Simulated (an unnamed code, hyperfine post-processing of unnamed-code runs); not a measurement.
# Fermi-contact shifts in Li2MnSiO4, part 2 of 2

How far does Mn shift the 7Li, 29Si and 17O resonances of Li2MnSiO4 at 298 K?

DFT, PBEsol+U, plane-wave PAW, default files, collinear spin, scalar-relativistic.

So far. Step 2 (Saturated spin state): Spin density in the ac plane of the conventional cell at fractional y = 0.000, with atoms of Si and O and Li within 0.2 Å of it. Step 3 (One ion reversed at a time): In mean-field theory Θ = ΔE (S + 1) / (6 S k_B): Θ = -8 K. Couplings between an ion and its own images are missing, but in this cell they lie beyond the nearest magnetic neighbours. Θ = 0 is used for the shifts.

**5. From fields to shifts**

The shift is δ = B · g μB (S + 1) / (3 k_B (T − Θ)) with g = 2; at 298 K and Θ = 0 K one tesla gives 5260 ppm. The anisotropy is a sum over point dipoles on the Mn ions, scaled alike; on atoms bound to Mn, spin in their own p shell adds an anisotropy that this leaves out.

| site | nucleus | δ_iso (ppm) | reduced anisotropy (ppm) | asymmetry |
| --- | --- | --- | --- | --- |
| Li(1) | 7Li | -74 | -811 | 0.37 |
| Li(2) | 7Li | 102 | -1210 | 0.71 |
| Si | 29Si | 13600 | -815 | 0.38 |
| O(1) | 17O | 11600 | 5350 | 0.15 |
| O(2) | 17O | 9290 | 5310 | 0.08 |

The reduced anisotropy is δ_zz − δ_iso, with zz the principal value farthest from δ_iso. The Weiss constant adds its own doubt: exchange couplings from semilocal functionals with a U can miss even their sign, and a Θ lower by 100 K would lower every shift by 25 %.

7Li MAS at 2.35 T (38.9 MHz), 62.5 kHz, 298 K; contact and dipolar shift alone, no orbital or quadrupolar part; lines under 1.5 % of the strongest are left out. Lines of the NMR spectrum (strongest = 100):

| position (ppm) | label | intensity |
| --- | --- | --- |
| -1681.0 | Li(1) -1 | 1.7 |
| -1504.9 | Li(2) -1 | 4.1 |
| -73.8 | Li(1) centre | 100 |
| 102.3 | Li(2) centre | 94 |
| 1533.3 | Li(1) +1 | 1.9 |
| 1709.4 | Li(2) +1 | 4.5 |

**6. A run that failed**

One trial run was spoilt on purpose (a charge that the system can't hold).

The input, input.yaml:

```yaml
crystal:
  lattice:
    - [3.7216320002, -3.9175630005, 0.0]
    - [3.7216320002, 3.9175630005, 0.0]
    - [0.0, 0.0, 6.3445130006]
  atoms:
    - { symbol: Mn, position: [0.8204529795, 0.1795470205, 0.25], spin: 5.0 }
    - { symbol: Mn, position: [0.1795470205, 0.8204529795, 0.75], spin: 5.0 }
    - { symbol: Si, position: [0.6755401137, 0.6755401137, 0.5] }
    - { symbol: Si, position: [0.3244598863, 0.3244598863, 0.0] }
    - { symbol: O, position: [0.8072598151, 0.7955728841, 0.2857057597] }
    - { symbol: O, position: [0.2044271159, 0.1927401849, 0.2142942403] }
    - { symbol: O, position: [0.7955728841, 0.8072598151, 0.7142942403] }
    - { symbol: O, position: [0.1927401849, 0.2044271159, 0.7857057597] }
    - { symbol: O, position: [0.6271751399, 0.2941052185, 0.9953614238] }
    - { symbol: O, position: [0.7058947815, 0.3728248601, 0.5046385762] }
    - { symbol: O, position: [0.3728248601, 0.7058947815, 0.4953614238] }
    - { symbol: O, position: [0.2941052185, 0.6271751399, 0.0046385762] }
    - { symbol: Li, position: [0.6759108842, 0.6759108842, 0.0] }
    - { symbol: Li, position: [0.3240891158, 0.3240891158, 0.5] }
    - { symbol: Li, position: [0.8089082106, 0.1910917894, 0.75] }
    - { symbol: Li, position: [0.1910917894, 0.8089082106, 0.25] }
magnetization:
  spin_polarized: true
kpoints:
  mp_grid: { grid: [5, 5, 4] }
scf:
  lower_state_search: "off"
  occupations: { method: fermi_dirac, width: 0.02 }
  max_iter: 60
hamiltonian:
  xc: pbesol
  hubbard: [{ species: Mn, l: d, u_eff: 3.9 }]
output:
  efg:
    contact_densities: true
    quadrupole_moments_barn: { Mn: 0.33, O: -0.02558, Li: -0.0401 }
  forces: true
total_charge: -6
```

The run is started by

```bash
$ dft run input.yaml --threads 4 --pin off --max-ram 8192MiB --backend cpu --events-out ev --progress --plain --runs-dir out
```

Numbers of over 12 decimals in the logs are rounded to 6 here.

The log of the run:

```text
Mn: projections on atomic orbitals take those of the free atom [Ne] 3s2 3p6 3d5 4s2, of charge +0.00 (hamiltonian.pseudopotentials.projection_atoms); the dataset's partial waves leave at most 9.0e-7 of an orbital's norm unspanned inside its sphere
Si: projections on atomic orbitals take those of the free atom [Ne] 3s2 3p2, of charge +0.00 (hamiltonian.pseudopotentials.projection_atoms); the dataset's partial waves leave at most 6.1e-8 of an orbital's norm unspanned inside its sphere
O: projections on atomic orbitals take those of the free atom [He] 2s2 2p4, of charge +0.00 (hamiltonian.pseudopotentials.projection_atoms); the dataset's partial waves leave at most 1.9e-8 of an orbital's norm unspanned inside its sphere
Li: projections on atomic orbitals take those of the free atom 1s2 2s1, of charge +0.00 (hamiltonian.pseudopotentials.projection_atoms); the dataset's partial waves leave at most 8.9e-11 of an orbital's norm unspanned inside its sphere
Engine: dft, aarch64-unknown-linux-gnu
Pseudopotentials: kind: paw
[...]
SCF iter  33: F=—  HF=-14237.321551 eV  |F-HF|=—  |Δ(HF+E_count)|=   1.27e-2  Δρ=1.16e-3 (↑4.90e-5 ↓1.16e-3)  dr2=7.95e-4  dr2_m=5.65e-4  M=7.479 μB ∫|m|=8.097 μB  ethr=2.55e-7  ⟨swp⟩=1.2  Hψ=13660  notcnv=0
Mixer restart at iter 33: flushing history
iteration 33: the SCF's residuals had fallen too slowly under its mixing. It goes on by minimising its free energy, and can end on another state than longer mixing would; under `scf.algorithm: density_mixing` no SCF does so, but by `scf.convergence.dm_fallback`
SCF iter  34: F=—  HF=-14237.343957 eV  |F-HF|=—  |Δ(HF+E_count)|=   2.24e-2  Δρ=6.87e-4 (↑6.87e-4 ↓4.29e-4)  dr2=6.17e-4  dr2_m=3.49e-4  M=7.536 μB ∫|m|=8.073 μB  ethr=2.55e-7  ⟨swp⟩=8.7  Hψ=33510  notcnv=0
SCF iter  35: F=—  HF=-14237.357029 eV  |F-HF|=—  |Δ(HF+E_count)|=   1.31e-2  Δρ=3.34e-4 (↑3.34e-4 ↓2.21e-4)  dr2=1.74e-4  dr2_m=4.36e-5  M=7.651 μB ∫|m|=8.056 μB  ethr=2.55e-7  ⟨swp⟩=7.0  Hψ=22590  notcnv=0
SCF iter  36: F=—  HF=-14237.357004 eV  |F-HF|=—  |Δ(HF+E_count)|=   2.53e-5  Δρ=7.39e-5 (↑7.39e-5 ↓6.50e-5)  dr2=2.91e-5  dr2_m=1.12e-6  M=7.651 μB ∫|m|=8.056 μB  ethr=1.67e-7  ⟨swp⟩=4.1  Hψ=18764  notcnv=0
Error: SIGTERM received: cancelled by the caller after 36 completed SCF iterations
```

Wall time 2.5 min (4 threads of Arm Neoverse V1, shared host); peak memory 2.1 GiB.

It was cut off at its time limit. It gives no fields.

**7. Summary of results**

```
spin of Mn                                   : 2.50
Weiss constant, mean field (rough, not used) : -8 K
7Li contact shift at 298 K, Θ = 0 K          : -74, 102 ppm
29Si contact shift at 298 K, Θ = 0 K         : 13600 ppm
17O contact shift at 298 K, Θ = 0 K          : 11600, 9290 ppm
```

At 298 K the Mn moments shift 7Li on Li(1) by -74 ppm, 7Li on Li(2) by 102 ppm, 29Si on Si by 13600 ppm, 17O on O(1) by 11600 ppm and 17O on O(2) by 9290 ppm, scaled with a pure Curie law. No measured Weiss constant is at hand, and the one from single flips is too rough to scale with, so the shifts are given for a pure Curie law; each 30 K of Θ would move them by about 10 %. Over the levels shown that keep the moment, the field at Li(1) runs from -0.0577 T (r2SCAN) to -0.0140 T (PBEsol +U Mn 3.9 eV); among the sites in the table it changes sign at Li(2). On Li(2) the levels differ even in sign, so neither size nor sign of that shift is settled. 1 further run of this session (trial settings, or flips that did not finish) is not shown. The shift of Li(1) is negative: the spin density at the nucleus is opposite to the Mn moments, the mark of spin polarisation outweighing delocalisation. All this holds only well above the ordering temperature and the strongest exchange, neither of which is computed. The orbital (chemical) shift and the pseudocontact shift from g anisotropy are not included. For anions bound to the magnetic ion the point-dipole anisotropy lacks the spin in their own p orbitals, and their lines are broad and relax fast. The dipole sum is for a spherical crystallite; bulk susceptibility, which broadens real lines, and quadrupolar couplings are left out.

[Logs are printed without paths, hosts, clocks, repeated set-up lines and the standing remarks that a program may print on its own settings, such as how far it seeks lower states.]

[Hosts, paths, dates, database ids (printed as entryN), source tags and the programs' standing remarks are cut or masked in the printed files.]
